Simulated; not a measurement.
# Angle-resolved view of trilayer T-ZrS2, part 2 of 2

Wanted: the bands by layer, the work function or ionisation potential, and valence spectra of trilayer T-ZrS2.

DFT, PBEsol, plane-wave PAW, default files, scalar-relativistic (the session's first sound run).

So far, gap on the k-mesh (eV): step 3 (relaxation) 0.876.

## 4. Bands by layer (continued)

Table of broadened DOS, unweighted empty DOS by E, zero at the valence-band maximum; read off at these points:

E (eV), broadened DOS, unweighted empty DOS (states/eV/cell) and a bar:
```
    -0.94       0.00 
    -0.84       0.00 
    -0.74       0.00 
    -0.54       0.00 
    -0.44       0.00 
    -0.34       0.00 
    -0.24       0.00 
    -0.04       0.00 
     0.06       0.00 
     0.16       0.00 
     0.26       0.01 
     0.46       0.09 
     0.56       0.22 #
     0.66       0.47 #
     0.76       0.88 ###
     0.96       2.15 ######
     1.06       2.92 #########
     1.16       3.69 ###########
     1.26       4.40 #############
     1.46       5.60 #################
     1.56       6.03 ##################
     1.66       6.26 ###################
     1.76       6.22 ###################
     1.96       5.45 ################
     2.06       4.99 ###############
     2.16       4.63 ##############
     2.26       4.41 #############
     2.46       4.46 #############
     2.56       4.82 ##############
     2.66       5.38 ################
     2.76       6.07 ##################
     2.96       7.61 #######################
     3.06       8.43 #########################
     3.16       9.23 ############################
     3.26       9.83 ##############################
     3.36       9.99 ##############################
     3.46       9.44 ############################
     3.56       8.11 ########################
     3.66       6.20 ###################
```

Recipe: projected DOS times atomic cross section and asymmetry factor (linear light, 0° from the polarisation), occupied states only, Fermi edge at 300 K, a Lorentzian width of 0.2 eV growing by 0.08 eV per eV of binding energy, and a resolution of 0.45 eV. Each atom is damped by exp[−depth/(λ cos θ)], θ = 75° from the normal, λ from the universal curve. Curves are cut 10 eV under the photon energy, above any shell that the free atom's threshold puts out of reach, or at the lower edge of the window: 10.4 eV at 21.2 eV, 28.9 eV at 100 eV, 28.9 eV at 250 eV, 28.9 eV at 1486.7 eV and 28.9 eV at 5950 eV. A star in tables and legends marks shells that hold the states left over by the projection (0.6 % of the filled ones), a stand-in for orbitals that the files don't project on. Matrix elements of the solid and inelastic losses aren't modelled, nor non-dipole terms, which matter above 3 keV.

Share of each shell in the spectrum's area (%), by photon energy:

| shell | 21.2 eV | 100 eV | 250 eV | 1486.7 eV | 5950 eV |
| --- | --- | --- | --- | --- | --- |
| S 3s | 0.0 | 28.2 | 21.3 | 20.6 | 25.4 |
| S 3p | 61.2 | 66.7 | 43.3 | 9.8 | 2.5 |
| Zr 5s | 0.0 | 0.4 | 0.4 | 0.7 | 1.7 |
| Zr 4p | 0.0 | 4.3 | 24.7 | 62.1 | 68.6 |
| Zr 4d | 38.6 | 0.5 | 10.2 | 6.6 | 1.6 |

Regions along c: top from 19.6 to 25.8 Å, middle from 12.6 to 17.0 Å.

States with weight above 0.08 nearest the zero at K of the zone, within the window kept, -4.8 to 4.5 eV (levels that the program groups as degenerate share a row):

| E (eV) | weight, total | weight, top | weight, middle |
| --- | --- | --- | --- |
| -2.14 | 2.00 | 0.44 | 0.69 |
| -2.14 | 1.00 | 0.20 | 0.42 |
| -1.99 | 2.00 | 0.62 | 0.14 |
| -1.83 | 2.00 | 0.29 | 0.81 |
| -1.75 | 1.00 | 0.26 | 0.04 |
| -1.44 | 1.00 | 0.12 | 0.46 |
| 2.18 | 1.00 | 0.17 | 0.55 |
| 2.26 | 1.00 | 0.40 | 0.00 |
| 2.31 | 1.00 | 0.23 | 0.44 |
| 2.88 | 2.00 | 0.39 | 0.96 |

States with weight above 0.08 nearest the zero at Γ of the zone, within the window kept, -4.8 to 4.5 eV (levels that the program groups as degenerate share a row):

| E (eV) | weight, total | weight, top | weight, middle |
| --- | --- | --- | --- |
| -1.74 | 1.00 | 0.21 | 0.30 |
| -0.89 | 1.00 | 0.29 | 0.08 |
| -0.29 | 2.00 | 0.21 | 1.16 |
| -0.16 | 2.00 | 0.54 | 0.00 |
| -0.08 | 2.00 | 0.34 | 0.72 |
| -0.04 | 1.00 | 0.15 | 0.40 |
| 1.47 | 2.00 | 0.32 | 1.20 |
| 1.50 | 2.00 | 0.82 | 0.00 |
| 1.52 | 2.00 | 0.50 | 0.79 |
| 2.37 | 1.00 | 0.22 | 0.34 |

States with weight above 0.08 nearest the zero at M of the zone, within the window kept, -4.8 to 4.5 eV (levels that the program groups as degenerate share a row):

| E (eV) | weight, total | weight, top | weight, middle |
| --- | --- | --- | --- |
| -2.30 | 1.00 | 0.14 | 0.34 |
| -1.89 | 1.00 | 0.24 | 0.30 |
| -1.32 | 1.00 | 0.29 | 0.08 |
| -1.32 | 1.00 | 0.15 | 0.51 |
| -1.10 | 1.00 | 0.29 | 0.01 |
| -0.95 | 1.00 | 0.15 | 0.43 |
| -0.79 | 1.00 | 0.16 | 0.39 |
| 0.85 | 1.00 | 0.21 | 0.43 |
| 0.93 | 1.00 | 0.33 | 0.02 |
| 0.97 | 1.00 | 0.15 | 0.45 |

The largest force component on a free atom is 0.087 eV/Å. The relaxation held a dispersion term that this run leaves out, so the two needn't agree; the term doesn't enter the levels.

## 5. With spin–orbit coupling

This step: DFT, PBEsol, plane-wave PAW, default files, with spin-orbit coupling.

Spin–orbit coupling splits and shifts levels of heavy atoms, so the bands are solved again with spinors.

Input file input.yaml:

```yaml
crystal:
  lattice:
    - [3.6299990409, -3.0e-10, 0.0]
    - [-1.8149995202, 3.1436713853, 0.0]
    - [0.0, 0.0, 29.61564]
  atoms:
    - { symbol: S, position: [0.3333333333, 0.6666666667, 0.7354968347] }
    - { symbol: Zr, position: [0.0, 0.0, 0.6867792862] }
    - { symbol: S, position: [0.6666666667, 0.3333333333, 0.6380526416] }
    - { symbol: S, position: [0.3333333333, 0.6666666667, 0.5486367342] }
    - { symbol: Zr, position: [0.0, 0.0, 0.5] }
    - { symbol: S, position: [0.6666666667, 0.3333333333, 0.4513632658] }
    - { symbol: S, position: [0.3333333333, 0.6666666667, 0.3619473584] }
    - { symbol: Zr, position: [0.0, 0.0, 0.3132207138] }
    - { symbol: S, position: [0.6666666667, 0.3333333333, 0.2645031653] }
kpoints:
  mp_grid: { grid: [12, 12, 1] }
  band_path:
    path:
      - [0.3333333333333, 0.3333333333333, 0.0]
      - [0.0, 0.0, 0.0]
      - [0.5, 0.0, 0.0]
      - [0.3333333333333, 0.3333333333333, 0.0]
    npoints: 20
scf:
  occupations: { method: fermi_dirac, width: 0.02 }
  n_extra_bands: 24
hamiltonian:
  xc: pbesol
  pseudopotentials: { kind: paw_fr }
output:
  forces: true
  write_potential: true
  volumetric_format: []
  fatbands: true
magnetization:
  noncollinear: true
  spin_orbit: true
```

On the command line:

```console
$ dft run input.yaml --threads 4 --pin off --max-ram 10240MiB --backend cpu --events-out ev --progress --plain --runs-dir out
```

The job ended after 3.3 min (4 threads of Intel Xeon 6975P-C (Granite Rapids), shared host; peak memory 3.1 GiB; 13 min of CPU time).

Numbers from this step:

```
free energy                      : -17711.9187 eV
Fermi energy                     : 2.191 eV
gap on the k-mesh                : 0.8437 eV
gap on the path                  : 0.8431 eV
least direct gap on the path     : 1.476 eV
valence top on path              : 6.00e-4 eV
ionisation potential, upper face : 6.260 eV
ionisation potential, lower face : 6.260 eV
```

Electronic bands along the path, in eV, zero at the valence-band maximum; v1 is the highest filled band, c1 the lowest empty one:

| point | v4 | v3 | v2 | v1 | c1 | c2 | c3 | c4 |
| --- | --- | --- | --- | --- | --- | --- | --- | --- |
| K | -1.75 | -1.75 | -1.45 | -1.45 | 2.18 | 2.18 | 2.25 | 2.25 |
| halfway | -0.67 | -0.67 | -0.62 | -0.62 | 1.80 | 1.80 | 1.90 | 1.90 |
| Γ | -0.04 | -0.04 | -0.02 | -0.02 | 1.46 | 1.46 | 1.46 | 1.46 |
| halfway | -0.64 | -0.64 | -0.31 | -0.31 | 1.27 | 1.27 | 1.29 | 1.29 |
| M | -0.97 | -0.97 | -0.78 | -0.78 | 0.84 | 0.84 | 0.93 | 0.93 |
| halfway | -1.36 | -1.36 | -1.14 | -1.14 | 1.53 | 1.53 | 1.65 | 1.65 |
| K | -1.75 | -1.75 | -1.45 | -1.45 | 2.18 | 2.18 | 2.25 | 2.25 |

Side by side:

| quantity | this run | base run | difference |
| --- | --- | --- | --- |
| ionisation potential, upper face (eV) | 6.2602 | 6.2653 | -0.00510 |
| upper vacuum level less the lowest empty level (Kohn–Sham affinity) (eV) | 5.4165 | 5.4173 | -8.0e-4 |
| gap on the k-mesh (eV) | 0.84370 | 0.84802 | -0.00432 |

The path shows an indirect gap of 0.84 eV (valence top between K and Γ, conduction bottom at M). The least direct gap is 1.48 eV.

## 6. Outcome

```
ionisation potential                                                         : 6.27 eV
electron affinity (Kohn–Sham)                                                : 5.42 eV
Zr 4d centre of the filled part above −10 eV, from the plotted curve, middle : -2.78 eV
```

The valence top of trilayer T-ZrS2 lies 6.27 eV below the vacuum and the lowest empty level 5.42 eV without spin–orbit coupling (6.26 and 5.42 eV with it). The gap on the path is indirect, from a point between K and Γ to M; with spin–orbit coupling it is indirect, from a point between K and Γ to M, 0.84 eV. The scalar-relativistic gap is 0.12 eV wider than in the crystal as given, the usual direction, since the bands that disperse along the stacking narrow in few sheets; relaxation of the sheet may add to it. At 21.2 eV the valence spectrum has its highest listed peaks within 9.95 eV at 1.4 eV (S 3p) and 2.6 eV (S 3p). At 1486.7 eV the valence spectrum has its highest listed peaks within 13 eV at 2.6 eV (mixed, S 3p leading) and 11.6 eV (S 3s), and the deeper Zr 4p line at 26.9 eV is higher still (without the spin–orbit splitting that a measurement shows). The shell named is the one with most of the intensity, cross sections included, not always the one with most states there. The Zr 4d share drops to 1 % at 100 eV: its radial node makes the dipole matrix element pass through a Cooper minimum near there. With spin-orbit coupling on, the ionisation potential stays within 0.02 eV. The affinity uses the Kohn–Sham gap, which is too small, so the true affinity is lower and the true ionisation potential usually higher.

[Logs are printed without paths, hosts, clocks, repeated set-up lines and the standing remarks that a program may print on its own settings, such as how far it seeks lower states.]

[Hosts, paths, dates, database ids (printed as entryN), source tags and the programs' standing remarks are cut or masked in the printed files.]

[Maps of the electrostatic potential energy from the program leave out the sawtooth potential of an applied field or a dipole correction, so their vacuum need not be flat; work functions include it.]
